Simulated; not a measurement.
## MnGa4: which magnetic order is lowest

Wanted: the moments of MnGa4 and the energy of each order that was tried.

Calculated with an electronic-structure code; PBEsol; plane-wave spin-polarised DFT, collinear, default PAW files, self-consistent single point.

**Measured values to reproduce.**

For MnGa4, cubic PtHg4 type (annealed stoichiometric polycrystalline sample, 1.5 K), “Antiferromagnetic ground state in the MnGa4 intermetallic compound” (2018, arxiv:1802.03256) gives, by neutron powder diffraction: moment (ordered moment per Mn) 0.8 ± 0.03 μB.

Report form: the programs' logs are mostly left out.

### 1. Set-up

The structure is cubic, space group Im-3m (No. 229). Conventional cell: a = 5.544 Å, b = 5.544 Å, c = 5.544 Å, α = 90.00°, β = 90.00°, γ = 90.00°. Mn has 8 Ga at 2.40 Å nearest. Nearest to Ga lie 2 Mn at 2.40 Å. Farther neighbours are not listed.

### 2. Start 1: ferro +

The density is converged from the given moments; the state reached depends on that start.

All moments start parallel, the simplest order.

Contents of input.yaml:

```yaml
crystal:
  lattice:
    - [-2.77186439, 2.77186439, 2.77186439]
    - [2.77186439, -2.77186439, 2.77186439]
    - [2.77186439, 2.77186439, -2.77186439]
  atoms:
    - { symbol: Mn, position: [0.0, 0.0, 0.0], spin: 3.5 }
    - { symbol: Ga, position: [0.0, 0.0, 0.5] }
    - { symbol: Ga, position: [0.0, 0.5, 0.0] }
    - { symbol: Ga, position: [0.5, 0.0, 0.0] }
    - { symbol: Ga, position: [0.5, 0.5, 0.5] }
magnetization:
  spin_polarized: true
kpoints:
  mp_grid: { grid: [10, 10, 10] }
hamiltonian:
  xc: pbesol
scf:
  occupations: { method: fermi_dirac, width: 0.15 }
checkpoint:
  write: ground.run
  compress: false
  write_wavefunctions: false
  write_every: 100000
```

Started as:

```console
$ dft run input.yaml --threads 8 --pin off --max-ram 15360MiB --backend cpu --events-out ev --progress --plain --runs-dir out
```

It took 4.3 s on 8 threads of Arm Neoverse V2, shared host; peak memory 0.67 GiB.

Site moment by atom:

| atom | site moment (μB) |
| --- | --- |
| Mn1 | 0.240 |
| Ga2 | -0.004 |
| Ga3 | -0.004 |
| Ga4 | -0.004 |
| Ga5 | -0.004 |

The run ends ferromagnetic, with moments up to 0.240 μB.

### 3. Order 2, typed as antiferro q=(1/2,1/2,1/2) +−

Wavevectors q are in fractions of the reciprocal vectors of the first cell as typed.

Now an order with opposed moments, at the same cutoff and smearing.

This order needs a doubled cell of 10 atoms.

input.yaml, the sections that differ from step 2:

```yaml
crystal:
  lattice:
    - [-5.54372878, 5.54372878, 5.54372878]
    - [0.0, 0.0, 5.54372878]
    - [0.0, 5.54372878, 0.0]
  atoms:
    - { symbol: Mn, position: [0.0, 0.0, 0.0], spin: 3.5 }
    - { symbol: Mn, position: [0.5, 0.0, 0.0], spin: -3.5 }
    - { symbol: Ga, position: [0.75, 0.0, 0.5] }
    - { symbol: Ga, position: [0.25, 0.0, 0.5] }
    - { symbol: Ga, position: [0.75, 0.5, 0.0] }
    - { symbol: Ga, position: [0.25, 0.5, 0.0] }
    - { symbol: Ga, position: [0.25, 0.0, 0.0] }
    - { symbol: Ga, position: [0.75, 0.0, 0.0] }
    - { symbol: Ga, position: [0.75, 0.5, 0.5] }
    - { symbol: Ga, position: [0.25, 0.5, 0.5] }
kpoints:
  mp_grid: { grid: [5, 10, 10] }
# magnetization, hamiltonian, scf, checkpoint: as in step 2
```

Run time: 8 s. Hardware: 8 threads; peak memory 1.3 GiB; 59 s of CPU time.

Site moment by atom:

| atom | site moment (μB) |
| --- | --- |
| Mn1 | 0.865 |
| Mn2 | -0.865 |
| Ga3 | 0.000 |
| Ga4 | 0.000 |
| Ga5 | 0.000 |
| Ga6 | 0.000 |
| Ga7 | 0.000 |
| Ga8 | 0.000 |
| Ga9 | 0.000 |
| Ga10 | 0.000 |

The run ends antiferromagnetic, with moments up to 0.865 μB, 2.65 meV an atom below the first run in free energy.

### 4. Order 3, typed as antiferro q=(0,0,1/2) +−

A self-consistent run from these starting moments shows which magnetic state they lead to.

This order needs a doubled cell of 10 atoms.

This run holds the same structure in another cell (a 9.602 → 4.801 Å, b 5.544 → 4.801 Å, c 5.544 → 9.602 Å, α 90.0 → 109.5°, β 54.7 → 109.5°, γ 54.7 → 109.5°).

input.yaml, the sections that differ from step 3:

```yaml
crystal:
  lattice:
    - [-2.77186439, 2.77186439, 2.77186439]
    - [2.77186439, -2.77186439, 2.77186439]
    - [5.54372878, 5.54372878, -5.54372878]
  atoms:
    - { symbol: Mn, position: [0.0, 0.0, 0.0], spin: 3.5 }
    - { symbol: Mn, position: [0.0, 0.0, 0.5], spin: -3.5 }
    - { symbol: Ga, position: [0.0, 0.0, 0.25] }
    - { symbol: Ga, position: [0.0, 0.0, 0.75] }
    - { symbol: Ga, position: [0.0, 0.5, 0.0] }
    - { symbol: Ga, position: [0.0, 0.5, 0.5] }
    - { symbol: Ga, position: [0.5, 0.0, 0.0] }
    - { symbol: Ga, position: [0.5, 0.0, 0.5] }
    - { symbol: Ga, position: [0.5, 0.5, 0.25] }
    - { symbol: Ga, position: [0.5, 0.5, 0.75] }
kpoints:
  mp_grid: { grid: [10, 10, 5] }
# magnetization, hamiltonian, scf, checkpoint: as in step 3
```

Wall time 3.8 min (8 threads); peak memory 7.3 GiB.

The site moment vanishes on all atoms.

The run ends non-magnetic by the rule used here (no moment over 0.15 μB; the largest is 0.000).

### 5. Energies of the orders

Lowest of the starts tried; no proof of the ground state; «order kept» is no where a typed moment turned over or fell under 0.15 μB. Ranking, by row:

| typed order | final state | order kept | energy over the lowest (meV an atom) | energy (meV a magnetic atom) | largest moment (μB) | net moment (μB a cell) | atoms |
| --- | --- | --- | --- | --- | --- | --- | --- |
| antiferro q=(1/2,1/2,1/2) +- | antiferromagnetic | yes | 0 | 0 | 0.865 | 0 | 10 |
| ferro + | ferromagnetic | yes | 2.648 | 13.24 | 0.24 | 0.229 | 5 |
| antiferro q=(0,0,1/2) +- | non-magnetic | no | 2.692 | 13.46 | 0 | 0 | 10 |

### 6. Outcome

```yaml
lowest_state_found: antiferromagnetic (typed antiferro q=(1/2,1/2,1/2) +−)
largest_site_moment_in_that_state: 0.865 μB
net_moment_a_cell_in_that_state: 0 μB
next_state: ferromagnetic, 13.2 meV a magnetic atom higher
```

In words: Of the runs that finished, the antiferromagnetic state from the start «antiferro q=(1/2,1/2,1/2) +−» lies lowest, with moments up to 0.865 μB, 13 meV a magnetic atom below the next, a ferromagnetic state. 1 of 3 starts lost or turned typed moments, so their energies belong to the state reached, not the one typed. These are free energies at a smearing of 0.15 eV; extrapolated to zero width the step to the next state is 34.4 meV a magnetic atom.

What this leaves open: Only free energies at a smearing of 0.15 eV are compared; with states at the Fermi level the differences shift at zero width. Only 3 distinct end states were reached, which is no proof of the ground state: further patterns and wavevectors are not in the ranking. Computed site moments are spin alone, inside a sphere; measured ones hold the orbital part as well. The cell is a computed entry of a database, at its computed volume; whether it is the phase that this substance takes at low temperature was not checked, so the results belong to this structure alone.

Comparison with the measured values:

```
        quantity  measured         PBEsol
moment (Mn) (μB)       0.8  0.86 (+8.1 %)
```

Measured values from arxiv:1802.03256 (2018).

**Verdict.** The moment is off by +8.1 %. No cell relaxation is part of this session.

[Logs and program files are shortened in this print: banners, set-up blocks, solver, clock and traceback lines can be left out without a mark of their own.]

[Logs are printed without paths, hosts, clocks, repeated set-up lines and the standing remarks that a program may print on its own settings, such as how far it seeks lower states.]

[Hosts, paths, dates, database ids (printed as entryN), source tags and the programs' standing remarks are cut or masked in the printed files.]

[Where a cell is said to come from a database of computed structures, the database is the Materials Project.]
